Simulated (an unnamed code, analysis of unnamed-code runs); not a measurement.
# A defect in a sheet: V_Br (site 1) in monolayer MoBr2O2

Question: what does V_Br (site 1) cost in monolayer MoBr2O2, which spin state does it take, and where do its states lie against the vacuum level? Model: a cell of 60 host atoms with 1 Br taken out, with vacuum above and below.

Main program and level: unnamed code; plane-wave PAW DFT, PBE; supercells relaxed in a periodic cell with vacuum, the primitive cell and the final single points with the Coulomb interaction cut along the normal.

### 1. The structure

The cell holds 59 atoms: 12 Mo, 23 Br and 24 O. Its edges and angles: a = 15.530 Å, b = 11.973 Å, c = 37.000 Å, α = 90.0°, β = 90.0°, γ = 90.0°. It derives from MoBr2O2 (MoBr2O2 monolayer (from Cc)), repeated 2×3×1. Vacuum lies along c. Nearest the centre at fractional (0.500, 0.666, 0.565): Mo51 at 2.47 Å, O28 at 3.02 Å, O46 at 3.08 Å, O59 at 3.19 Å, O56 at 3.20 Å, Br25 at 3.89 Å, Br55 at 3.89 Å, Br5 at 3.99 Å.

Structure file:

```xyz
59
Lattice="15.5301 0.0000 0.0000 0.0000 11.9729 0.0000 0.0000 0.0000 37.0000" Properties=species:S:1:pos:R:3
Mo    4.2194    3.8346   18.5000
Mo    0.3369    0.3629   18.5000
Br    0.0027   -0.0089   16.0833
Br    3.8852    0.2154   16.0833
Br    7.7677    3.9821   20.9167
Br    3.8852    0.2154   20.9167
O     0.1869    2.0857   18.5000
O     4.0695    2.1118   18.5000
O     5.9582    0.0632   18.5000
O     2.0757    0.1433   18.5000
Mo    4.2194    7.8256   18.5000
Mo    0.3369    4.3539   18.5000
Br    0.0027    3.9821   16.0833
Br    3.8852    4.2064   16.0833
Br    3.8852    4.2064   20.9167
O     0.1869    6.0767   18.5000
O     4.0695    6.1028   18.5000
O     5.9582    4.0542   18.5000
O     2.0757    4.1343   18.5000
Mo    4.2194   11.8165   18.5000
Mo    0.3369    8.3449   18.5000
Br    0.0027    7.9731   16.0833
Br    3.8852    8.1974   16.0833
Br    7.7677   11.9640   20.9167
Br    3.8852    8.1974   20.9167
O     0.1869   10.0677   18.5000
O     4.0695   10.0937   18.5000
O     5.9582    8.0452   18.5000
O     2.0757    8.1253   18.5000
Mo   11.9845    3.8346   18.5000
Mo    8.1020    0.3629   18.5000
Br    7.7678   -0.0089   16.0833
Br   11.6503    0.2154   16.0833
Br   15.5328    3.9821   20.9167
Br   11.6503    0.2154   20.9167
O     7.9520    2.0857   18.5000
O    11.8345    2.1118   18.5000
O    13.7232    0.0632   18.5000
O     9.8407    0.1433   18.5000
Mo   11.9845    7.8256   18.5000
Mo    8.1020    4.3539   18.5000
Br    7.7678    3.9821   16.0833
Br   11.6503    4.2064   16.0833
Br   15.5328    7.9731   20.9167
Br   11.6503    4.2064   20.9167
O     7.9520    6.0767   18.5000
O    11.8345    6.1028   18.5000
O    13.7232    4.0542   18.5000
O     9.8407    4.1343   18.5000
Mo   11.9845   11.8165   18.5000
Mo    8.1020    8.3449   18.5000
Br    7.7678    7.9731   16.0833
Br   11.6503    8.1974   16.0833
Br   15.5328   11.9640   20.9167
Br   11.6503    8.1974   20.9167
O     7.9520   10.0677   18.5000
O    11.8345   10.0937   18.5000
O    13.7232    8.0452   18.5000
O     9.8407    8.1253   18.5000
```

The cell's shortest repeat is 12.0 Å.

### 2. The perfect sheet

One layer is cut from the bulk crystal and relaxed, atoms and in-plane cell, with the Coulomb interaction cut along the normal so that the layer doesn't feel its images.

cell/input.yaml reads:

```yaml
crystal:
  lattice:
    - [7.703369, 0.0, 0.0]
    - [0.0, 3.928127, 0.0]
    - [0.0, 0.0, 28.811286]
  atoms:
    - { symbol: Mo, position: [0.544186, 0.960654, 0.499961] }
    - { symbol: Mo, position: [0.044186, 0.0910917, 0.499961] }
    - { symbol: Br, position: [0.0, 0.0, 0.4165034] }
    - { symbol: Br, position: [0.5, 0.0517458, 0.4165034] }
    - { symbol: Br, position: [0.9999931, 0.9993694, 0.5834966] }
    - { symbol: Br, position: [0.4999931, 0.0523764, 0.5834966] }
    - { symbol: O, position: [0.023678, 0.5264631, 0.4999965] }
    - { symbol: O, position: [0.523678, 0.5252827, 0.4999965] }
    - { symbol: O, position: [0.767608, 0.0149476, 0.4999903] }
    - { symbol: O, position: [0.267608, 0.0367982, 0.4999903] }
  periodic: [true, true, false]
basis:
  ecutwfc: 420
  xc_grid: 2
hamiltonian:
  xc: pbe
kpoints:
  mp_grid: { grid: [5, 8, 1] }
scf:
  occupations: { method: fermi_dirac, width: 0.02 }
  max_iter: 60
relax:
  f_tol: 0.005
  max_steps: 60
  cell: {}
output:
  forces: true
checkpoint:
  write: "../cell.run"
  compress: false
  write_wavefunctions: false
  write_every: 100000
```

Started as:

```
dft run input.yaml --threads 4 --pin off --max-ram 10362MiB --backend cpu --events-out ev --progress --plain --runs-dir out
```

Numbers of over 12 decimals in the logs are rounded to 6 here.

What it wrote:

```text
[... repeated set-up lines and file paths are left out, and long positions are rounded to six places ...]
Warning: crystal.periodic: the lattice vector that does not repeat stood 0.000° off the slab's normal, 28.811 Å along it as the deck builds it. [...]
crystal.periodic: the lattice vector that does not repeat stood 0.000° off the slab's normal, 28.811 Å along it as the deck builds it. [...]
Engine: dft, aarch64-unknown-linux-gnu
Pseudopotentials: kind: paw
Pseudopotential: Mo, paw, valence charge 14, recommended cutoff 420 eV (normal), Mo.paw
Pseudopotential: Br, paw, valence charge 7, recommended cutoff 420 eV (normal), Br.paw
Pseudopotential: O, paw, valence charge 6, recommended cutoff 420 eV (normal), O.paw
Functional definition: PBE
  parameter kappa = 0.804
  parameter beta = 0.066725
  exchange = pbe_x(kappa = kappa, mu = beta*pi^2/3)
  correlation = pbe_c(beta = beta)
Crystal: 10 atoms, lattice volume = 1011.361 Å³
Basis set: ecut = 420 eV, 19867 PW (Γ), exchange–correlation on 108×54×450 points (8 copies of the dense FFT grid, shifted against one another)
Bands: 50, of which v1, the nominal top of the filled ones, is band 40 counted from 1 (39 counted from 0)
Symmetry: 2 space group operations
Space group: Pc (ITA 7), of the structure as read, at distance tolerance 1.0e-4 Å
k-points: 15 of 40 (time reversal used)
Non-local potential: Mo, projectors of the file, l = 0: 3, l = 1: 2, l = 2: 2, l = 3: 1
Non-local potential: Br, projectors of the file, l = 0: 2, l = 1: 2, l = 2: 2
Non-local potential: O, projectors of the file, l = 0: 2, l = 1: 2, l = 2: 1
PAW form: soft (Blöchl's): semilocal exchange-correlation on the pseudo side does not see the compensation charge
PAW one-centre angular grid: Mo, 590 points (default); XC on 64 Gauss nodes
PAW one-centre angular grid: Br, 110 points (default); XC on 64 Gauss nodes
PAW one-centre angular grid: O, 110 points (default); XC on 64 Gauss nodes
Initial density: superposition of atomic densities (neutral atoms: chi_scale 0, normalization atom), corrected by the library's trained network
Initial wavefunctions: pseudopotential atomic-orbital guess
Functional: x = pbe(κ = 0.804, μ = 0.219515), c = pbe(β = 0.066725)
SCF iter   1: F=—  HF=-23317.792427 eV  |F-HF|=—  |Δ(HF+E_count)|=         —  Δρ=2.23e-3  dr2=1.26e-1  ethr=1.77e-3  ⟨swp⟩=12.3  Hψ=4496  notcnv=0  defer=5
preconditioner: auto → Resta (q_TF=auto, 1.788 Å⁻¹)  ε∞=2.0  [insulator: Δε(μ)=1.642 eV  Ē_g=9.552 eV  σ=0.020 eV  W_gap=1.00  n_scr=84 (ndim 8)  ℏωp=9.3 eV  f_vac=0.756  D(μ)=0.00/eV (n_scr^D=0)  ε∞_Penn≈2.0  vacuum switching on, ρ_ref=6.6e-3 e/Å³]
[...]
basis re-selected at this cell: Δ(F+E_penalty+E_count) = -4.449e-4 eV, ΔP = +0.001 N/m vs the last step (what re-selecting the basis moved, of the pressure what is left beyond the Pulay correction that the steps carried, after the strain that the cell walked [...]
SCF converged after 8 iterations
Free energy (F): -23317.825782 eV
Harris-Foulkes:  -23317.825782 eV  (|F-HF|=5.67e-8)
Internal energy: -23317.825782 eV  (E = F + TS)
E sigma→0 (E₀):  -23317.825782 eV
Fermi energy:    -6.228458 eV
--- Per-component energies (eV) ---
  E_band       = -1613.340843
  E_kinetic    = 2096.373736
  E_local      = -130387.294448  (includes V_loc(G=0)·N_el)
  E_nonlocal   = 753.355856
  E_hartree    = 63815.992379
  E_xc         = -1709.964534
  E_vxc        = -1234.993222  (∫ρ·V_xc dr)
  E_paw        = -16018.123338  (= ΣΔE_a)
  E_vpaw       = -472.778077  (= ΣTr[D̂ρ^β])
  E_aug_tail   = 0.009788  (compensation charges beyond the density's cutoff)
  E_ewald      = 58131.824778
  E_smearing   = -0.000000  (= −TS)
  E_closure    = -0.000000  (closes the sum)
  Σ components = -23317.825782   (vs F -23317.825782, Δ=0.00e0)
--- Forces (eV/Å), atoms counted from 1 ---
  atom   1  Mo     0.00068471    -0.00082193     0.00000846
  atom   2  Mo     0.00068471     0.00082193     0.00000846
  atom   3  Br     0.00031814    -0.00029279     0.00110657
  atom   4  Br     0.00031814     0.00029279     0.00110657
  atom   5  Br     0.00033313    -0.00029254    -0.00109711
  atom   6  Br     0.00033313     0.00029254    -0.00109711
  atom   7  O      0.00115055    -0.00027717    -0.00002795
  atom   8  O      0.00115055     0.00027717    -0.00002795
  atom   9  O     -0.00248770    -0.00008774     0.00001022
  atom  10  O     -0.00248770     0.00008774     0.00001022
  max |Σ_I F_I| component: 2.34e-6 eV/Å
--- 2D stress c σ (N/m, compression-positive) ---
       -0.003642       0.000000       0.000000
        0.000000       0.008518      -0.000000
        0.000000      -0.000000      -0.000000
  P = ½ c Tr σ = 0.0024 N/m
--- Relaxed structure (10 steps of the walk, 10 accepted, 2 SCFs on fresh bases) ---
  F+E_penalty+E_count = -23317.82578195 eV   max|allowed force component| = 2.487e-3 eV/Å   (the final SCF, on the basis selected at the relaxed cell)
  cell:  # Å, volume = 1035.7719 Å³
    - [7.765054, 0, 0]
    - [0, 3.990981, 0]
    - [0, 0, 33.422578]
  atoms:
    - { symbol: Mo, position: [0.543388, 0.960811, 0.431006] }
    - { symbol: Mo, position: [0.043388, 0.090935, 0.431006] }
    - { symbol: Br, position: [0.000348, -0.002229, 0.358698] }
    - { symbol: Br, position: [0.500348, 0.053975, 0.358698] }
    - { symbol: Br, position: [1.000347, 0.997770, 0.503315] }
    - { symbol: Br, position: [0.500347, 0.053976, 0.503315] }
    - { symbol: O, position: [0.024075, 0.522606, 0.431006] }
    - { symbol: O, position: [0.524075, 0.529139, 0.431006] }
    - { symbol: O, position: [0.767307, 0.015836, 0.431006] }
    - { symbol: O, position: [0.267307, 0.035909, 0.431006] }
```

Wall time 3.8 min (4 threads of Arm Neoverse V1, shared host); peak memory 1.8 GiB; 15 min of CPU time.

The in-plane vectors went from 7.703 and 3.928 Å, as in the bulk, to 7.765 and 3.991 Å; the layer is 4.83 Å thick between its outer atoms.

### 3. Does the sheet stay flat and symmetric?

The defect-free supercell is relaxed from atoms displaced by 0.08 Å at random. A buckling or a charge-density wave of the sheet itself would otherwise be counted to the defect.

pristine.relax/input.yaml reads:

```yaml
crystal:
  lattice:
    - [15.5301086082, 0.0, 0.0]
    - [0.0, 11.9729442466, 0.0]
    - [0.0, 0.0, 17.0]
  atoms:
    - { symbol: Mo, position: [0.2716938307, 0.3202703366, 0.5000000486] }
    - { symbol: Mo, position: [0.0216938307, 0.0303115901, 0.5000000486] }
    - { symbol: Br, position: [0.0001739256, -0.0007430495, 0.3578387136] }
    - { symbol: Br, position: [0.2501739256, 0.0179916428, 0.3578387136] }
[... 50 atom lines left out ...]
    - { symbol: Br, position: [1.0001733641, 0.9992567334, 0.6421612864] }
    - { symbol: Br, position: [0.7501733641, 0.6846585266, 0.6421612864] }
    - { symbol: O, position: [0.5120377106, 0.8408687825, 0.5000003486] }
    - { symbol: O, position: [0.7620377106, 0.8430464775, 0.5000003486] }
    - { symbol: O, position: [0.883653719, 0.6719454952, 0.4999999182] }
    - { symbol: O, position: [0.633653719, 0.6786364315, 0.4999999182] }
basis:
  ecutwfc: 420
  xc_grid: 2
hamiltonian:
  xc: pbe
kpoints:
  mp_grid: { grid: [1, 1, 1] }
scf:
  occupations: { method: fermi_dirac, width: 0.01 }
  max_iter: 60
output:
  forces: true
relax:
  f_tol: 0.015
  max_steps: 100
  random_displacement: { amplitude: 0.08, seed: 5085 }
```

What it wrote:

```text
[...]
Crystal: 60 atoms, lattice volume = 3160.999 Å³
Basis set: ecut = 420 eV, 61863 PW (Γ), exchange–correlation on 216×162×240 points (8 copies of the dense FFT grid, shifted against one another)
Bands: 300, of which v1, the nominal top of the filled ones, is band 240 counted from 1 (239 counted from 0)
Symmetry: 1 space group operations
k-points: 1
[...]
SCF iter   1: F=—  HF=-139904.129877 eV  |F-HF|=—  |Δ(HF+E_count)|=         —  Δρ=3.03e-3  dr2=8.01e-1  ethr=1.77e-3  ⟨swp⟩=8.0  Hψ=1434  notcnv=0  defer=25
[...]
SCF iter   9: F=-139904.009981 eV  HF=-139904.009981 eV  |F-HF|=2.12e-7  |Δ(HF+E_count)|=   2.18e-6  Δρ=1.13e-5  dr2=4.58e-6  ethr=1.17e-9  ⟨swp⟩=3.0  Hψ=1101  notcnv=0
SCF 1 converged in 9 iterations: F = -139904.009981 eV  dr2 = 4.58e-6
[...]
- { symbol: O, position: [0.383581, 0.338462, 0.499669] }
    - { symbol: O, position: [0.133549, 0.346106, 0.500029] }
    - { symbol: Mo, position: [0.271762, 0.987521, 0.499727] }
    - { symbol: Mo, position: [0.021831, 0.697064, 0.500172] }
[...]
- { symbol: Mo, position: [0.771780, 0.320635, 0.500184] }
    - { symbol: Mo, position: [0.521788, 0.030369, 0.499800] }
[...]
- { symbol: Mo, position: [0.771860, 0.654010, 0.500216] }
    - { symbol: Mo, position: [0.521789, 0.363721, 0.499766] }
[...]
- { symbol: Mo, position: [0.771774, 0.987350, 0.500187] }
    - { symbol: Mo, position: [0.521871, 0.697028, 0.499727] }
    - { symbol: Br, position: [0.500946, 0.666746, 0.357235] }
    - { symbol: Br, position: [0.750964, 0.684317, 0.357727] }
    - { symbol: Br, position: [1.000732, 1.000143, 0.642600] }
    - { symbol: Br, position: [0.750379, 0.684265, 0.642641] }
    - { symbol: O, position: [0.510597, 0.840963, 0.499716] }
    - { symbol: O, position: [0.760483, 0.843416, 0.500209] }
    - { symbol: O, position: [0.883607, 0.671910, 0.500369] }
    - { symbol: O, position: [0.633629, 0.679138, 0.499930] }
[key lines of the parts left out:]
SCF converged after 9 iterations
Free energy (F): -139906.859073 eV
Fermi energy:    -1.833471 eV
```

The job ended after 1.9 min (4 threads; peak memory 2.9 GiB; 7.3 min of CPU time).

At the zone centre alone the symmetric supercell lies within 2 meV an atom of the primitive cell's dense mesh.

It ends 0.020 eV below the symmetric cell, so the symmetric sheet is kept as the host.

### 4. Band edges against the vacuum level

With the interaction cut along the normal, the potential far from the sheet is the zero of energy, so band edges and defect states of different cells share one scale, as long as a cell has no dipole along the normal.

host/input.yaml reads:

```yaml
crystal:
  lattice:
    - [7.7650543041, 0.0, 0.0]
    - [0.0, 3.9909814155, 0.0]
    - [0.0, 0.0, 37.0]
  atoms:
    - { symbol: Mo, position: [0.5433876613, 0.9608110097, 0.5000000223] }
    - { symbol: Mo, position: [0.0433876613, 0.0909347703, 0.5000000223] }
    - { symbol: Br, position: [0.0003478512, -0.0022291485, 0.4346826522] }
    - { symbol: Br, position: [0.5003478512, 0.0539749285, 0.4346826522] }
    - { symbol: Br, position: [1.0003467282, 0.9977702002, 0.5653173478] }
    - { symbol: Br, position: [0.5003467282, 0.0539755798, 0.5653173478] }
    - { symbol: O, position: [0.0240754211, 0.5226063476, 0.5000001601] }
    - { symbol: O, position: [0.5240754211, 0.5291394324, 0.5000001601] }
    - { symbol: O, position: [0.7673074381, 0.0158364855, 0.4999999624] }
    - { symbol: O, position: [0.2673074381, 0.0359092945, 0.4999999624] }
  periodic: [true, true, false]
basis:
  ecutwfc: 420
  xc_grid: 2
hamiltonian:
  xc: pbe
kpoints:
  mp_grid: { grid: [2, 3, 1] }
  band_path: { path: [VBM, CBM], npoints: 1 }
scf:
  occupations: { method: fixed }
  max_iter: 60
output:
  forces: true
  eigenvalues: true
  write_potential: true
  volumetric_format: npy
```

What it wrote:

```text
[...]
Warning: the atoms were moved onto the symmetric positions of the space group found under crystal.symmetry.tolerance 1.0e-5 (fractional; [...]
[...]
Crystal: 10 atoms, lattice volume = 1146.637 Å³
Basis set: ecut = 420 eV, 22463 PW (Γ), exchange–correlation on 108×54×500 points (8 copies of the dense FFT grid, shifted against one another)
Bands: 50, of which v1, the nominal top of the filled ones, is band 40 counted from 1 (39 counted from 0)
Symmetry: 4 space group operations
[...]
k-points: 4 of 6
[...]
SCF iter   1: F=—  HF=-23317.816451 eV  |F-HF|=—  |Δ(HF+E_count)|=         —  Δρ=1.98e-3  dr2=1.14e-1  ethr=1.77e-3  ⟨swp⟩=7.0  Hψ=983  notcnv=0  defer=31
[...]
SCF iter   9: F=-23317.805890 eV  HF=-23317.805890 eV  |F-HF|=1.31e-10  |Δ(HF+E_count)|=   2.00e-7  Δρ=2.37e-6  dr2=6.15e-8  ethr=1.25e-10  ⟨swp⟩=31.0  Hψ=2365  notcnv=0
SCF 1 converged in 9 iterations: F = -23317.805890 eV  dr2 = 6.15e-8
[...]
NSCF: frozen V_eff on 16 k-points
[...]
WARN: The output density's exchange-correlation potential varies sharply where the density is thin. Do not read a vacuum level from v_tot or v_xc, or from such a field of the output density. [...]
SCF converged after 9 iterations
Free energy (F): -23317.805890 eV
[...]
Internal energy: -23317.805890 eV  (E = F + TS)
E sigma→0 (E₀):  -23317.805890 eV
Fermi energy:    -6.995154 eV
[...]
--- Forces (eV/Å), atoms counted from 1 ---
  atom   1  Mo     0.14190062     0.03764570     0.00000000
  atom   2  Mo     0.14190062    -0.03764570     0.00000000
  atom   3  Br    -0.00061549     0.01329585    -0.03491103
  atom   4  Br    -0.00061549    -0.01329585    -0.03491103
  atom   5  Br    -0.00061549     0.01329585     0.03491103
  atom   6  Br    -0.00061549    -0.01329585     0.03491103
  atom   7  O     -0.09988845     0.01046288     0.00000000
  atom   8  O     -0.09988845    -0.01046288     0.00000000
  atom   9  O     -0.04073012     0.01040357     0.00000000
  atom  10  O     -0.04073012    -0.01040357     0.00000000
  max |Σ_I F_I| component: 1.02e-4 eV/Å
--- Band table (eV) ---
[...]
[... further k-points left out ...]
```

Elapsed: 55 s, on 4 threads; peak memory 1.8 GiB.

In the SCF lines HF is the Harris–Foulkes energy and dr2 the Hartree energy of the density residual, in eV; the loop may stop once dr2 is under the threshold and the program's other checks hold. Hψ counts applications of the Hamiltonian.

The band edges were searched for over the zone, on the density of this mesh. The valence top lies 6.97 eV and the conduction bottom 5.52 eV below the vacuum level: a gap of 1.45 eV.

[end of part 1 of 3]

[Logs are printed without paths, hosts, clocks, repeated set-up lines and the standing remarks that a program may print on its own settings, such as how far it seeks lower states.]

[Hosts, paths, dates, database ids (printed as entryN), source tags and the programs' standing remarks are cut or masked in the printed files.]

[Maps of the electrostatic potential energy from the unnamed code leave out the sawtooth potential of an applied field or a dipole correction, so their vacuum need not be flat.]
